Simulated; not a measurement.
# The CdS/CdSe superlattice along [001]: levels across the interface, part 2 of 3

Aim: core levels and layer-resolved states across the CdS/CdSe superlattice along [001]. Spin–orbit coupling is left out of the bands throughout.

DFT, LDA, plane-wave PAW, default files, scalar-relativistic.

So far: The starting structure; Relaxing the atoms.

## 3. Bands by layer

The main run: states along the in-plane path, weighed by the side they lie on, with the projected DOS and the planar potential.

input.yaml reads:

```yaml
crystal:
  lattice:
    - [4.1789201833, 0.0, 0.0]
    - [0.0, 4.1789201833, 0.0]
    - [0.0, 0.0, 23.3339214535]
  atoms:
    - { symbol: Cd, position: [0.0, 0.0, 0.0002658652] }
    - { symbol: S, position: [0.5, 0.0, 0.0595265048] }
    - { symbol: Cd, position: [0.5, 0.5, 0.1186273213] }
    - { symbol: S, position: [0.0, 0.5, 0.1776480544] }
    - { symbol: Cd, position: [0.0, 0.0, 0.2367031318] }
    - { symbol: S, position: [0.5, 0.0, 0.2957582092] }
    - { symbol: Cd, position: [0.5, 0.5, 0.3547789422] }
    - { symbol: S, position: [0.0, 0.5, 0.4138797587] }
    - { symbol: Cd, position: [0.0, 0.0, 0.4731403983] }
    - { symbol: Se, position: [0.5, 0.0, 0.5389605584] }
    - { symbol: Cd, position: [0.5, 0.5, 0.6048317985] }
    - { symbol: Se, position: [0.0, 0.5, 0.6707860602] }
    - { symbol: Cd, position: [0.0, 0.0, 0.7367031318] }
    - { symbol: Se, position: [0.5, 0.0, 0.8026202033] }
    - { symbol: Cd, position: [0.5, 0.5, 0.868574465] }
    - { symbol: Se, position: [0.0, 0.5, 0.9344457051] }
kpoints:
  mp_grid: { grid: [6, 6, 1] }
scf:
  occupations: { method: fermi_dirac, width: 0.02 }
  n_extra_bands: 21
hamiltonian:
  xc: lda
  pseudopotentials: { kind: paw }
output:
  forces: true
  stress: true
  write_potential: true
  volumetric_format: []
  dos:
    projected: true
    de: 0.05
    e_range: [-30, 12]
    nscf_kmesh: { grid: [10, 10, 2] }
    method: { smearing: { sigma: 0.1, scheme: gaussian } }
  eigenstates:
    kpoints:
      - [0.5, 0.5, 0.0]
      - [0.46428571, 0.46428571, 0.0]
      - [0.42857143, 0.42857143, 0.0]
      - [0.39285714, 0.39285714, 0.0]
      - [0.35714286, 0.35714286, 0.0]
      - [0.32142857, 0.32142857, 0.0]
      # [... 26 more points ...]
      - [0.5, 0.4, 0.0]
      - [0.5, 0.45, 0.0]
    e_range: [-8.0, 6.0]
    unfold:
      supercell_matrix: [[1, 0, 0], [0, 1, 0], [0, 0, 1]]
      layers: { axis: 3, edges: [0.11753, 0.2967, 0.61088, 0.7967] }
```

Started as:

```console
> dft run input.yaml --threads 3 --pin off --max-ram 8192MiB --backend cpu --events-out ev --progress --plain --runs-dir out
```

Numbers of over 12 decimals in the logs are rounded to 6 here.

Log:

```text
[...]
Crystal: 16 atoms, lattice volume = 407.489 Å³
Basis set: ecut = 420 eV, 7853 PW (Γ)
Bands: 145, of which v1, the nominal top of the filled ones, is band 124 counted from 1 (123 counted from 0)
Symmetry: 8 space group operations
[...]
k-points: 10 of 36
[...]
SCF iter   1: F=—  HF=-89963.518612 eV  |F-HF|=—  |Δ(HF+E_count)|=         —  Δρ=7.83e-3  dr2=2.29e-1  ethr=1.77e-3  ⟨swp⟩=5.9  Hψ=4962  notcnv=0  defer=10
[...]
SCF iter   8: F=-89963.448843 eV  HF=-89963.448843 eV  |F-HF|=6.26e-10  |Δ(HF+E_count)|=   1.51e-7  Δρ=2.48e-6  dr2=3.64e-8  ethr=4.03e-11  ⟨swp⟩=13.2  Hψ=10350  notcnv=0
SCF 1 converged in 8 iterations: F = -89963.448843 eV  dr2 = 3.64e-8
[...]
NSCF: frozen V_eff on 42 k-points
[...]
SCF converged after 8 iterations
Free energy (F): -89963.448843 eV
[...]
Internal energy: -89963.448843 eV  (E = F + TS)
E sigma→0 (E₀):  -89963.448843 eV
Entropy (-TS):   -0.000000 eV (-0.000 meV/atom)
Fermi energy:    7.847451 eV
[...]
--- Forces (eV/Å), atoms counted from 1 ---
  atom   1  Cd     0.00000000     0.00000000    -0.01085559
  atom   2  S     -0.00000000     0.00000000    -0.00979454
  atom   3  Cd     0.00000000     0.00000000     0.00292624
  atom   4  S     -0.00000000     0.00000000     0.00285026
  atom   5  Cd     0.00000000     0.00000000     0.00000000
  atom   6  S     -0.00000000     0.00000000    -0.00285026
  atom   7  Cd     0.00000000     0.00000000    -0.00292624
  atom   8  S     -0.00000000     0.00000000     0.00979454
  atom   9  Cd     0.00000000     0.00000000     0.01085559
  atom  10  Se    -0.00000000     0.00000000     0.00943201
  atom  11  Cd     0.00000000     0.00000000    -0.00346103
  atom  12  Se    -0.00000000     0.00000000    -0.00358245
  atom  13  Cd     0.00000000     0.00000000     0.00000000
  atom  14  Se    -0.00000000     0.00000000     0.00358245
  atom  15  Cd     0.00000000     0.00000000     0.00346103
  atom  16  Se    -0.00000000     0.00000000    -0.00943201
  max |Σ_I F_I| component: 1.04e-17 eV/Å
--- Stress (GPa, compression-positive) ---
       -0.169391       0.000000       0.000000
        0.000000      -0.169391       0.000000
        0.000000       0.000000      -0.002435
  P = ⅓ Tr σ = -0.1137 GPa (-1.137 kbar)
--- Band table (eV; the first three rows and the last of 10) ---
  k-point 0: bands = [... 120 lower, 7.1523, 7.4739, 7.5544, 7.5544, 8.1250, 9.4801, 9.4868, 10.4778, ... 17 higher]
  k-point 1: bands = [... 120 lower, 7.1372, 7.1816, 7.2089, 7.4880, 9.2624, 9.6845, 9.6948, 10.7923, ... 17 higher]
  k-point 2: bands = [... 120 lower, 6.7705, 6.8166, 7.0551, 7.2680, 10.0152, 10.0290, 10.3037, 10.3132, ... 17 higher]
  k-point 9: bands = [... 120 lower, 5.4794, 5.4832, 5.5072, 5.5072, 10.5268, 10.5268, 11.3032, 11.3032, ... 17 higher]
```

Wall time 3.2 min (3 threads of Intel Xeon at 2.80GHz (Skylake/Cascade Lake), shared host); peak memory 2.2 GiB.

The column dr2 measures how far the density is from self-consistency, as an energy; F and HF (Harris–Foulkes) agree once it is small.

This step gave:

```
gap on the k-mesh                              : 0.5706 eV
zero of energy                                 : valence-band maximum
share of occupied states in no projected shell : 0.0113 of the occupied states in the window
```

A(k,E), total over k along the path and E. Zero: valence-band maximum.

Ten even steps from '_' (0.2 eV⁻¹) to '@' (14.8 eV⁻¹), each cell a mean:
```
----::--------======--::............------::........--======--::::----
----====--------====--::....__....::::..______________..::::--++==----
========++++==::..::--------------::..................::--====------==
--------::::::::::..::--====--====----::::::::::..::----==--====------
......__________::::____..::::::........::::::::--::::..________......
__________________..::......__......::::::..........__________________
______________________................________________________________
______________________________________________________________________
__________________________......______________________________________
____________________..::----------::::......__________________________
____________..::==========------==--======++==++++==--..______________
______..::==++==--------==++++++========++++**********##++==::..______
==++**##**++==----====++++======++==----::------::--==******####**++==
@@%%**++==========++==----------::------::............::--++****##%%@@
..::::::::--------....::..........::..::::....______________..::::::..
____....::::::::::::..................::..::......................____
++++++++====----::::::..............::::--------------====++++++++++++
::::........____________________________....::::::::::::::......::::::
______________________________________________________________________
______________________________________________________________________
..................______________________..............................
@@@@@@@@%%%%####****++++++++++++++++++****##%%@@@@@@@@@@@@@@@@%%@@@@@@
```
Columns: k along the path (Å⁻¹) from 0 to 2.57; rows upwards: E (eV) from -7.41 to 5.50.

A(k,E), CdS middle over k along the path and E. Zero: valence-band maximum.

Ten even steps from '0' (0.03 eV⁻¹) to '9' (3.04 eV⁻¹), each cell a mean:
```
33233333332111111122221112344432233
34544444432110001121000000012245543
33334442124322222210000001113542233
22221112112444443322222211333123222
11000000110012221111222222110000011
00000000011110001112111111000000000
00000000000101111100000000000000000
00000000000000000000000000000000000
00000000000000100000000000000000000
00000000001121211110000000000000000
00000001333334443344332221100000000
00001344333334544444557888643210000
23466533333443334433333333576566432
99643333455445554442211111124665799
22333334322221112212211000000012322
00001221221111111121111111111000000
33444433222110001122322233333444433
44321110000000000000123333333222344
00000000000000000000000000000000000
00000000000000000000000000000000000
11111111100000000000111111111111111
78787766655555555555567888888888887
```
Columns: k along the path (Å⁻¹) from 0 to 2.57; rows upwards: E (eV) from -7.41 to 5.50.

A(k,E), CdSe middle over k along the path and E. Zero: valence-band maximum.

Values in eV⁻¹, 12 rows by 16 columns, each cell a mean:
```
0.74 0.81 0.76 0.96 1.18 0.69 0.44 0.60 0.87 0.53 0.24 0.20 0.71 0.93 0.92 0.75
1.24 1.25 1.29 0.84 0.62 0.92 0.86 0.82 0.52 0.42 0.38 0.36 0.66 1.20 1.15 1.23
0.48 0.38 0.21 0.32 0.45 0.39 0.64 0.50 0.42 0.60 0.66 0.68 0.50 0.22 0.39 0.48
0.05 0.05 0.04 0.05 0.13 0.38 0.34 0.37 0.35 0.17 0.13 0.13 0.06 0.04 0.05 0.05
0.04 0.04 0.04 0.06 0.09 0.19 0.37 0.27 0.14 0.10 0.09 0.08 0.06 0.04 0.04 0.04
0.06 0.08 0.17 0.60 0.99 1.15 1.15 1.13 1.08 1.13 1.22 1.20 0.46 0.13 0.08 0.06
0.77 1.20 1.36 1.12 1.13 1.39 1.45 1.41 1.10 0.92 0.92 0.91 1.60 1.54 1.19 0.77
1.66 1.21 1.02 1.09 0.83 0.52 0.43 0.50 0.74 0.63 0.34 0.35 0.41 0.80 1.20 1.66
0.77 0.88 0.90 0.69 0.55 0.39 0.35 0.38 0.53 0.63 0.64 0.56 0.64 0.80 0.86 0.76
0.55 0.43 0.35 0.29 0.25 0.23 0.23 0.23 0.28 0.47 0.68 0.79 0.71 0.55 0.47 0.55
0.13 0.12 0.11 0.10 0.09 0.07 0.07 0.07 0.09 0.10 0.12 0.13 0.12 0.12 0.12 0.13
1.62 1.53 1.38 1.17 1.00 0.84 0.78 0.80 0.95 1.14 1.38 1.49 1.51 1.52 1.51 1.62
```
Columns: k along the path (Å⁻¹) from 0 to 2.57; rows upwards: E (eV) from -7.41 to 5.50.

Peaks of A(k,E) at the labelled points: for each region the eleven nearest the zero at most, each over 6 % of that point's highest, less those above the energy where the solved bands run out; weight and spread sum the levels within three half widths or 0.3 eV, so near peaks share levels. Peaks of the spectral function, the first 40 of 82 rows:

```
point    weight on  E (eV)  A (1/eV)  weight near the peak  rms spread of levels (eV)
    M        total   -7.11     16.59                    14                       0.23
    M        total   -4.37     9.547                     8                      0.163
    M        total   -4.23     9.435                     8                      0.163
    M        total   -2.27     19.78                    16                      0.193
    M        total    2.97     4.846                     2                          0
    M        total    3.77      13.2                     6                       0.02
    M        total    4.45      8.46                     4                      0.058
    M        total    5.13     8.448                     4                      0.043
    M   CdS middle   -7.07     2.894                 1.498                      0.081
    M   CdS middle   -4.55     3.201                 1.522                      0.037
    M   CdS middle   -2.45     3.633                 3.032                       0.19
    M   CdS middle    2.97     0.642                 0.254                          0
    M   CdS middle    3.79     2.134                 0.955                      0.014
    M   CdS middle    4.49     1.935                 0.867                      0.042
    M   CdS middle    5.13     1.918                 0.913                      0.043
    M  CdSe middle   -7.13     3.276                 2.442                      0.217
    M  CdSe middle   -4.19     2.984                 1.396                      0.021
    M  CdSe middle   -2.23     4.257                 2.828                       0.13
    M  CdSe middle    2.97     1.112                 0.469                          0
    M  CdSe middle    3.79     2.796                 1.283                      0.015
    M  CdSe middle    4.45     1.174                 0.524                      0.059
    M  CdSe middle    5.11     1.275                 0.592                       0.04
    Γ        total   -2.63     5.833                     4                      0.149
    Γ        total   -2.35     6.426                     6                      0.267
    Γ        total   -1.97     6.956                     6                      0.249
    Γ        total   -1.75     7.121                     6                       0.28
    Γ        total   -1.27     12.12                     6                      0.065
    Γ        total   -0.47     8.103                     5                      0.174
    Γ        total   -0.03     7.392                     5                      0.186
    Γ        total    0.55      2.95                     1                          0
    Γ        total    1.93     4.638                     2                      0.003
    Γ        total    3.21      9.05                     6                      0.196
    Γ        total    3.59     4.965                     7                      0.298
    Γ   CdS middle   -3.75     0.975                 0.425                      0.015
    Γ   CdS middle   -2.35      2.32                 1.583                      0.207
    Γ   CdS middle   -2.01     1.151                 1.406                      0.237
    Γ   CdS middle   -1.75     1.029                 0.889                      0.293
    Γ   CdS middle   -1.27     2.247                  1.11                      0.065
    Γ   CdS middle   -0.55     1.959                  0.86                       0.04
    Γ   CdS middle   -0.09     0.772                 0.313                      0.139
```

The DOS has structure finer than the step of the table below, so its rows give means over 1 eV, whole bins alone (the curve runs from -14.6 to 6.12 eV). Peaks (eV: height): total -12.4: 42.0, -7.9: 130, -7.6: 135, -4.3: 19.0; Cd 4d -7.9: 122, -7.6: 133; S 3p -4.4: 6.37, -2.1: 8.05, -1.7: 7.94, -1.3: 7.32; Se 4p -7.9: 3.92, -4.3: 6.81, -1.6: 7.48, -1.2: 7.53; Se 4s -12.4: 21.7.

* holds the states left over by the projection beside any projected weight of its own. Table of DOS by E, zero at the valence-band maximum; means over each step; 7 of 8 lines; values in states/eV/cell:

```csv
E (eV),total,Cd 4d,S 3p,Se 4p,Se 4s,S 3s,Cd 5s
-14,0,0,0,0,0,0,0
-13,3.79,0.159,0.00233,0.00455,2.07,0.918,0.625
-12,12.2,1.05,0.00640,0.00634,4.74,5.65,0.707
-11,0,0,0,0,0,0,0
-10,0,0,0,0,0,0,0
-9,0,0,0,0,0,0,0
-8,63.7,60.8,1.37,1.10,0.0419,0.0415,0.224
-7,16.3,15.1,0.113,0.0952,0.354,0.433,0.206
-6,0,0,0,0,0,0,0
-5,2.00,0.0458,1.03,0.313,0.0109,0.0239,0.550
-4,10.3,0.491,2.97,3.36,0.157,0.192,2.97
-3,6.15,0.402,2.90,1.79,0.117,0.120,0.578
-2,15.0,0.809,6.82,6.15,0.0689,0.0728,0.359
-1,12.8,0.800,4.94,6.38,0.0276,0.0253,0.127
0,1.82,0.130,0.437,1.20,0.00190,0.00236,0.00922
1,0.137,0.00154,0.0146,0.0197,0.0120,0.0145,0.0718
2,1.14,0.00611,0.131,0.160,0.0669,0.0837,0.591
3,6.13,0.0177,0.595,0.662,0.171,0.217,2.56
4,9.88,0.0297,0.943,1.03,0.0959,0.122,3.30
5,9.75,0.0238,0.697,0.641,0.0143,0.0204,1.60
```

Sums over each group's atoms; a table of it gives point samples, which can step over narrow peaks. The DOS of the group by E, zero at the valence-band maximum; 7 of 14 lines; values in states/eV:

| E (eV) | other atoms: Cd 4d | other atoms: S 3p | other atoms: Se 4p | CdSe middle: Cd 4d | CdS middle: Cd 4d | other atoms: Se 4s | other atoms: S 3s |
| --- | --- | --- | --- | --- | --- | --- | --- |
| -14 | 0 | 0 | 0 | 0 | 0 | 0 | 0 |
| -13 | 0.00251 | 7.8e-5 | 1.9e-4 | 6.7e-4 | 2.0e-4 | 0.150 | 0.0544 |
| -12 | 0.314 | 0.00111 | 5.9e-4 | 0.00908 | 0.0975 | 0.363 | 2.23 |
| -11 | 0 | 0 | 0 | 0 | 0 | 0 | 0 |
| -10 | 0 | 0 | 0 | 0 | 0 | 0 | 0 |
| -9 | 0 | 0 | 0 | 0 | 0 | 0 | 0 |
| -8 | 58.1 | 2.33 | 1.60 | 8.71 | 10.4 | 0.0141 | 0.0202 |
| -7 | 8.93 | 0.0569 | 0.0430 | 1.20 | 1.77 | 0.313 | 0.542 |
| -6 | 0 | 0 | 0 | 0 | 0 | 0 | 0 |
| -5 | 0.00277 | 0.121 | 0.0363 | 1.9e-4 | 2.9e-4 | 0.00151 | 0.00241 |
| -4 | 0.419 | 1.83 | 2.73 | 0.0689 | 0.0702 | 0.143 | 0.164 |
| -3 | 0.231 | 1.58 | 0.746 | 0.0271 | 0.0538 | 0.0812 | 0.0865 |
| -2 | 0.614 | 5.34 | 4.78 | 0.0842 | 0.118 | 0.0591 | 0.0583 |
| -1 | 0.645 | 3.81 | 5.35 | 0.113 | 0.115 | 0.0226 | 0.0192 |
| 0 | 0.0512 | 0.143 | 0.485 | 0.0162 | 0.00326 | 2.8e-4 | 3.4e-4 |
| 1 | 9.8e-4 | 0.00897 | 0.00974 | 1.6e-4 | 1.6e-4 | 0.00678 | 0.00703 |
| 2 | 0.00450 | 0.0880 | 0.0967 | 8.2e-4 | 6.9e-4 | 0.0446 | 0.0576 |
| 3 | 0.0109 | 0.387 | 0.393 | 0.00189 | 0.00170 | 0.108 | 0.144 |
| 4 | 0.0230 | 0.698 | 0.822 | 0.00391 | 0.00373 | 0.0681 | 0.0799 |
| 5 | 0.0165 | 0.500 | 0.512 | 0.00257 | 0.00297 | 0.00948 | 0.0129 |
| 6 | 0.00879 | 0.0917 | 0.0930 | 0.00140 | 0.00158 | 0.00245 | 0.00421 |

This run's widths, added to any smearing of the DOS itself: Gaussian 0.35 eV, Lorentzian 0.2 eV plus 0.05 an eV of depth. The intensity by binding energy, zero at the valence-band maximum; values in % of the maximum within 13 eV:

```csv
binding energy (eV),21.2 eV,40.8 eV,600 eV,1486.7 eV,5414.7 eV
-1,1.30,0.230,0.304,0.317,0.435
0,8.87,0.639,1.13,1.26,1.97
1,48.8,2.63,5.49,5.92,9.36
2,50.1,2.75,5.87,6.11,9.70
3,18.9,1.69,3.01,3.12,5.29
4,24.5,2.28,4.14,4.68,9.74
5,7.83,2.14,2.64,2.72,3.95
6,5.92,5.00,5.11,5.15,5.50
7,34.1,34.7,35.0,35.1,36.3
8,81.4,79.8,79.8,79.8,79.7
9,8.66,8.39,8.48,8.52,8.88
10,2.69,2.61,2.77,2.86,3.57
11,1.33,1.46,1.88,2.14,4.16
12,-,2.41,5.13,6.82,20.0
13,-,1.36,3.06,4.19,13.2
14,-,0.500,0.811,1.01,2.61
```

Maxima picked by a test of local sharpness, so broad peaks and shoulders can be missing; peaks within 0.45 eV of a curve's cut are left out. Valence peaks, by row:

```
photon energy (eV)  binding energy (eV)  height (% of the maximum within 13 eV)  main shell  its share (%)
              21.2                7.752                                     100       Cd 4d          91.76
              21.2                4.252                                      28       Se 4p          61.17
              21.2                1.602                                   54.61       Se 4p           62.7
              40.8                7.702                                     100       Cd 4d           99.8
               600                12.35                                   6.959        S 3s          36.86
               600                7.702                                     100       Cd 4d           99.1
               600                4.252                                   4.618       Cd 4d          40.42
              1487                12.35                                   9.517       Se 4s          40.08
              1487                7.702                                     100       Cd 4d          98.93
              1487                4.252                                   5.185       Cd 4d          35.93
              5415                 12.4                                   29.71       Se 4s          58.94
              5415                7.702                                     100       Cd 4d          97.28
              5415                4.202                                   10.96       Cd 5s          40.39
```

From the valence-band maximum. The planar mean, electrostatic potential by z:

| z (Å) | planar mean, electrostatic potential (eV) |
| --- | --- |
| 0.0 | -1.82 |
| 0.5 | -1.20 |
| 1.0 | -1.80 |
| 1.5 | -2.00 |
| 2.0 | -1.43 |
| 2.5 | -1.52 |
| 3.0 | -1.58 |
| 3.5 | -1.37 |
| 4.0 | -1.99 |
| 4.5 | -1.85 |
| 5.0 | -1.18 |
| 5.5 | -1.81 |
| 6.0 | -1.20 |
| 6.5 | -1.79 |
| 7.0 | -2.01 |
| 7.5 | -1.47 |
| 8.0 | -1.51 |
| 8.5 | -1.60 |
| 9.0 | -1.35 |
| 9.5 | -1.99 |
| 10.0 | -1.85 |
| 10.5 | -1.14 |
| 11.0 | -1.79 |
| 11.5 | -0.962 |
| 12.0 | -0.604 |
| 12.5 | -0.191 |
| 13.0 | -0.409 |
| 13.5 | -0.786 |
| 14.0 | -1.73 |
| 14.5 | -1.14 |
| 15.0 | -0.684 |
| 15.5 | -0.224 |
| 16.0 | -0.346 |
| 16.5 | -0.759 |
| 17.0 | -1.59 |
| 17.5 | -1.34 |
| 18.0 | -0.731 |
| 18.5 | -0.262 |
| 19.0 | -0.289 |
| 19.5 | -0.739 |
| 20.0 | -1.43 |
| 20.5 | -1.50 |
| 21.0 | -0.759 |
| 21.5 | -0.306 |
| 22.0 | -0.237 |
| 22.5 | -0.719 |
| 23.0 | -1.25 |

[end of part 2 of 3]

[Logs are printed without paths, hosts, clocks, repeated set-up lines and the standing remarks that a program may print on its own settings, such as how far it seeks lower states.]

[Hosts, paths, dates, database ids (printed as entryN), source tags and the programs' standing remarks are cut or masked in the printed files.]

[Maps of the electrostatic potential energy from the program leave out the sawtooth potential of an applied field or a dipole correction, so their vacuum need not be flat; work functions include it.]
